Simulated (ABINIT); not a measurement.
In doubt: a PseudoDojo file used here is known to give poor structures and forces, which bears on pressures, cells, forces and phonons.

K2PdC2 (P-3m1), treated twice.

```xyz
5
Lattice="5.1182 0.0000 0.0000 -2.5591 4.4325 0.0000 0.0000 0.0000 5.2581" Properties=species:S:1:pos:R:3 pbc="T T T"
K     2.5591    1.4775    3.7869
K     0.0000    2.9550    1.4712
Pd    0.0000    0.0000    0.0000
C     0.0000    0.0000    3.2611
C     0.0000    0.0000    1.9971
```

The cell and positions are those that the Materials Project relaxed with its own functionals (PBE, PBE+U or r2SCAN), kept fixed.

The first (ABINIT, G0W0 on PBEsol, norm-conserving files, 3×3×2 mesh, 101 bands, screening to 106.1 eV, Godby-Needs plasmon pole) moved the gap on the mesh from 1.69 eV to 2.43 eV.

What gap does the second give (ABINIT, evGW0 on PBEsol, norm-conserving files, 3×3×2 mesh, 101 bands, screening to 106.1 eV, Godby-Needs plasmon pole, carried to self-consistency)?

2.53 eV, that is +0.10 eV from the first. Updating the levels in G widens the gap a little.

A denser mesh or path gives a starting gap of 1.36 eV: the GW mesh misses a band edge, so its gaps are not the fundamental one.

The 3×3×2 mesh is coarse for this cell, which bears on the long-range parts of exchange and screening.

Wall times in the study that this comes from, which may hold more runs than are used here (ABINIT, PBEsol, K2PdC2, 5 atoms, cutoff 37 Ha), all on 4 MPI ranks of Arm Neoverse V1, shared host:

| run | k-mesh | bands | screening cutoff | frequencies | runs | wall time |
| --- | --- | --- | --- | --- | --- | --- |
| SCF | 6×6×4 | – | – | – | 1 | 1.8 min |
| states at fixed density | 3×3×2 | 111 | – | – | 1 | 62 s |
| screening | 3×3×2 | 101 | 3.9 Ha | plasmon pole | 1 | 44 s |
| G0W0 self-energy | 3×3×2 | 101 | 3.9 Ha | plasmon pole | 1 | 17 s |
| evGW0 self-energy, one cycle | 3×3×2 | 101 | 3.9 Ha | plasmon pole | 3 | 1.7 min each |

Each time is that of one step. Some steps read the files of earlier runs, which need not all be listed here.

[Paths, hosts, dates, memory and timing lines, banners, echoed tables and standing remarks are left out of the program output.]

[Logs are printed without paths, hosts, clocks, repeated set-up lines and the standing remarks that a program may print on its own settings, such as how far it seeks lower states.]

[Runs of the session that timed out or met a known fault of the program may be left out.]

[Hosts, paths, dates, database ids (printed as entryN), source tags and the programs' standing remarks are cut or masked in the printed files.]

[G0W0 gaps are taken among the corrected bands and points alone; a level outside them can change the order at an edge.]

[Where the unnamed code stands beside ABINIT at settings called matched, ABINIT's density can come from a denser mesh and the files from another edition; pairs whose starting gaps differed by over 0.03 eV were left out, so agreement reads better than it is.]
